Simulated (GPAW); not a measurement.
# BeTe: second-harmonic generation and kin

How strongly does BeTe double the frequency of light? The cell comes from an older database entry, whose edges can differ from later determinations, mostly by under a per cent.

Main program and level: GPAW 26.7.0; DFT, RPBE, plane-wave PAW (GPAW data sets), scalar-relativistic, independent-particle second-harmonic generation.

The database entry behind the starting cell differs from later determinations by our own check (an axis about 1.5 % short against later determinations), so it need not match the best structure at ambient conditions.

### 1. The starting structure

The structure is cubic, space group F-43m (No. 216). The conventional cell has a = 5.540 Å, b = 5.540 Å, c = 5.540 Å, α = 90.00°, β = 90.00°, γ = 90.00°. Te has 4 Be at 2.40 Å nearest. Be has 4 Te at 2.40 Å nearest. Farther neighbours and most contacts between anions are not listed.

Coordinates:

```cif
data_structure
_symmetry_space_group_name_H-M 'P 1'
_symmetry_Int_Tables_number 1
_cell_length_a 3.9174
_cell_length_b 3.9174
_cell_length_c 3.9174
_cell_angle_alpha 60.000
_cell_angle_beta 60.000
_cell_angle_gamma 60.000
_cell_volume 42.51
loop_
_atom_site_label
_atom_site_type_symbol
_atom_site_fract_x
_atom_site_fract_y
_atom_site_fract_z
_atom_site_occupancy
Te1 Te 0.75000 0.75000 0.75000 1
Be2 Be 0.00000 0.00000 0.00000 1
```

### 2. Ground state

The self-consistent density comes first; it also tells whether there is a gap, which decides the occupations and the need for a Drude term.

This step: DFT, RPBE, plane-wave PAW (GPAW data sets), scalar-relativistic, ground state (GPAW 26.7.0).

gs.py reads:

```python
from ase import Atoms
from ase.dft.bandgap import bandgap
from gpaw import GPAW, PW, FermiDirac

atoms = Atoms(['Te', 'Be'],
              cell=[[0.000000000000, 2.770000000000, 2.770000000000],
                    [2.770000000000, 0.000000000000, 2.770000000000],
                    [2.770000000000, 2.770000000000, 0.000000000000]],
              scaled_positions=[[0.750000000000, 0.750000000000, 0.750000000000],
                                [0.000000000000, 0.000000000000, 0.000000000000]],
              pbc=[True, True, True])
atoms.calc = GPAW(mode=PW(400), xc='RPBE', kpts={'size': (7, 7, 7), 'gamma': True},
                  occupations=FermiDirac(0.05), maxiter=150, txt='gs.txt')
print('energy (eV)', atoms.get_potential_energy())
print('Fermi level (eV)', atoms.calc.get_fermi_level())
print('valence electrons', atoms.calc.get_number_of_electrons())
print('gap (eV)', bandgap(atoms.calc, output=None)[0])
print('direct gap (eV)', bandgap(atoms.calc, direct=True, output=None)[0])
atoms.calc.write('gs.gpw')
```

The run is started by

```console
$ OMP_NUM_THREADS=1 python gs.py
```

Numbers of over 12 decimals in the logs are rounded to 6 here.

The log of the run:

```text
__  _  _
 | _ |_)|_||  |
 |__||  | ||/\| - 26.7.0

Versions:
  Python: 3.12.14
  ASE:    3.29.0
  Numpy:  2.5.5
  Scipy:  1.18.1
  Libxc:  7.0.0

Input parameters:
  mode=PW(ecut=400.0),
  kpts=MonkhorstPack(size=(7, 7, 7), gamma=True),
  maxiter=150,
  occupations=Occupations(name='fermi-dirac', width=0.05, fixmagmom=False),
  xc=XC(name='RPBE')

Diagonalizing LCAO Hamiltonian
Converting LCAO to pw mode

[...]
|          6 |         9.263 |     0.000 |
|          7 |         9.952 |     0.000 |

Gap: 1.995 eV
Transition (v -> c):
  (s=0, k=0, n=3, [0.00, 0.00, 0.00]) -> (s=0, k=16, n=4, [0.43, 0.43, 0.00])
Direct/indirect transitions are different
Direct gap: 3.606 eV
Transition at: (s=0, k=0, n=3, [0.00, 0.00, 0.00])

--- standard output ---
energy (eV) -6.940017
Fermi level (eV) 6.608706
valence electrons 8.0
gap (eV) 1.995172
direct gap (eV) 3.606394
[key lines of the parts left out:]
Converged in 9 steps
Free energy:      -6.940017
dipole moment: (-0.404984, -0.404984, -0.404984)  # |e|*Ang
```

It took 2.8 s on 1 thread of Arm Neoverse V2, shared host; peak memory 0.12 GiB.

Numbers from this step:

| Quantity | Value |
| --- | --- |
| energy | -6.940 eV |
| Fermi energy | 6.609 eV |
| gap on the k-mesh | 1.995 eV |
| direct gap on the mesh | 3.606 eV |
| electrons | 8 |

There is a gap, 2.00 eV on this mesh (points off the mesh can give less).

### 3. Momentum matrix elements

First the matrix elements, on the mesh without point-group folding.

This step: DFT, RPBE, plane-wave PAW (GPAW data sets), scalar-relativistic, bands at fixed density, momentum matrix elements (GPAW 26.7.0).

nlo.py reads:

```python
from ase.dft.bandgap import bandgap
from gpaw import GPAW, FermiDirac
from gpaw.nlopt.matrixel import make_nlodata

calc = GPAW('gs.gpw').fixed_density(kpts={'size': (10, 10, 10), 'gamma': False}, nbands=20, convergence={'bands': 14},
                                    occupations=FermiDirac(0.001), symmetry={'point_group': False, 'time_reversal': True}, txt='nlo.txt')
print('gap (eV)', bandgap(calc, output=None)[0])
print('direct gap (eV)', bandgap(calc, direct=True, output=None)[0])
print('top band over the Fermi level (eV)', min(calc.get_eigenvalues(kpt=k)[13] for k in range(len(calc.get_ibz_k_points()))) - calc.get_fermi_level())
calc.write('nlo.gpw', mode='all')
make_nlodata('nlo.gpw', ni=0, nf=14).write('mml.npz')
```

The run is started by

```console
$ OMP_NUM_THREADS=1 python nlo.py
```

The log of the run:

```text
Diagonalizing LCAO Hamiltonian
Converting LCAO to pw mode
convergence criteria:
- Maximum integral of absolute [eigenst]ate change: 4e-08 eV^2 / valence electron
maximum number of iterations: 150

SCF iterations
|iter     |      energy | eigst |  dens |
|iter:   1||             | +2.51 |       |
|iter:   2||             | +1.20 |       |
|iter:   3||             | -0.88 |       |
|iter:   4||             | -2.66 |       |
|iter:   5||             | -4.38 |       |
|iter:   6||             | -5.82 |       |
|iter:   7||             | -7.25 |       |
[...]
Versions:
  Python: 3.12.14
  ASE:    3.29.0
  Numpy:  2.5.5
  Scipy:  1.18.1
  Libxc:  7.0.0

Input parameters:
  mode=PW(ecut=400.0),
  convergence={'bands': 14},
  gpts=array([20, 20, 20]),
  kpts=MonkhorstPack(size=(10, 10, 10), gamma=False),
  maxiter=150,
  nbands=20,
  occupations=Occupations(name='fermi-dirac', width=0.001, fixmagmom=False),
  parallel={},
  symmetry=Symmetry(point_group=False),
  xc=XC(name='RPBE')

--- standard output ---
gap (eV) 2.081925
direct gap (eV) 3.719202
top band over the Fermi level (eV) 10.953466
At least 0.01 GB of memory is required on master.
Calculating momentum matrix elements for spin channel 0.
2.935767s |----------------------------------------| Time: 1.385s
```

The job ended after 75 s (1 thread; peak memory 0.36 GiB).

This step gave:

```
direct gap on the mesh : 3.719 eV
```

### 4. Second-harmonic generation

The second-order response, which needs sums over three bands.

This step: DFT, RPBE, plane-wave PAW (GPAW data sets), scalar-relativistic, independent-particle second-harmonic generation (GPAW 26.7.0).

shg.py reads:

```python
import numpy as np
from gpaw.mpi import world
from gpaw.nlopt.basic import NLOData
from gpaw.nlopt.shg import get_shg

nlodata = NLOData.load('mml.npz', comm=world)
w = np.linspace(0.05, 6, 121)
for pol in ['xyz']:
    x = get_shg(nlodata, freqs=w, eta=0.05, pol=pol, eshift=1.0, gauge='lg', out_name=f'shg_{pol}.npy')
    np.savetxt(f'shg_{pol}.txt', np.c_[w, x[1].real * 1e12, x[1].imag * 1e12], fmt='%.5g', header='eV, Re and Im chi(2) in pm/V')
```

The run is started by

```console
$ OMP_NUM_THREADS=1 python shg.py
```

The log of the run:

```text

--- standard output ---
Calculating SHG spectrum (in 1 cores).
Calculation in the lg gauge for element xyz.
At least 26.92 MB of memory is required.
11.025310s |----------------------------------------| Time: 5.445s
```

The job ended after 6.1 s (1 thread; peak memory 0.1 GiB).

This step gave:

| Quantity | Value |
| --- | --- |
| largest chi(2) component at low energy | 7.859 pm/V |
| largest chi(2) at a resonance | 258.3 pm/V |

Table of |χ(2)(−2ω;ω,ω)|, xyz by pump photon energy:

pump photon energy (eV), |χ(2)(−2ω;ω,ω)|, xyz (pm/V) and a bar:
```
      0.2          8 
      0.4          8 
      0.6          8 
      0.8          9 
      1.0          9 
      1.2         10 #
      1.4         11 #
      1.6         13 #
      1.8         15 ##
      2.0         18 ###
      2.2         25 ####
      2.4         16 ##
      2.6         61 #############
      2.8         60 #############
      3.0        118 ############################
      3.2         66 ###############
      3.4         94 ######################
      3.6        127 ##############################
      3.8         92 #####################
      4.0         69 ###############
      4.2         45 #########
      4.4         58 #############
      4.6         68 ###############
      4.8        105 ########################
      5.0        113 ###########################
      5.2         36 #######
      5.4        112 ##########################
      5.6         26 ####
      5.8         66 ###############
      6.0         19 ###
```

### 5. Summary of results

- largest chi(2) component at low energy (second-harmonic generation, xyz, scissors 1 eV): 7.86 pm/V

**Reading.** The largest component at low energy is 7.86 pm/V with a scissors shift of 1 eV; the highest resonance of the components run reaches 258 pm/V on the program's fine grid, a height that hangs on mesh and broadening. Heights and fine structure depend on the k-mesh and the broadening typed. These are independent-particle sums without local fields or excitons; the scissors shift is typed, and χ(2) falls as the gap grows. Spin-orbit coupling is left out although heavy atoms are present. Besides steps told in other documents, this task had 1 run with a known fault of program or setting; those not told in a step above aren't shown.

[Machine, clock and banner lines and Python warnings are left out of the logs.]

[Logs are printed without paths, hosts, clocks, repeated set-up lines and the standing remarks that a program may print on its own settings, such as how far it seeks lower states.]

[Hosts, paths, dates, database ids (printed as entryN), source tags and the programs' standing remarks are cut or masked in the printed files.]
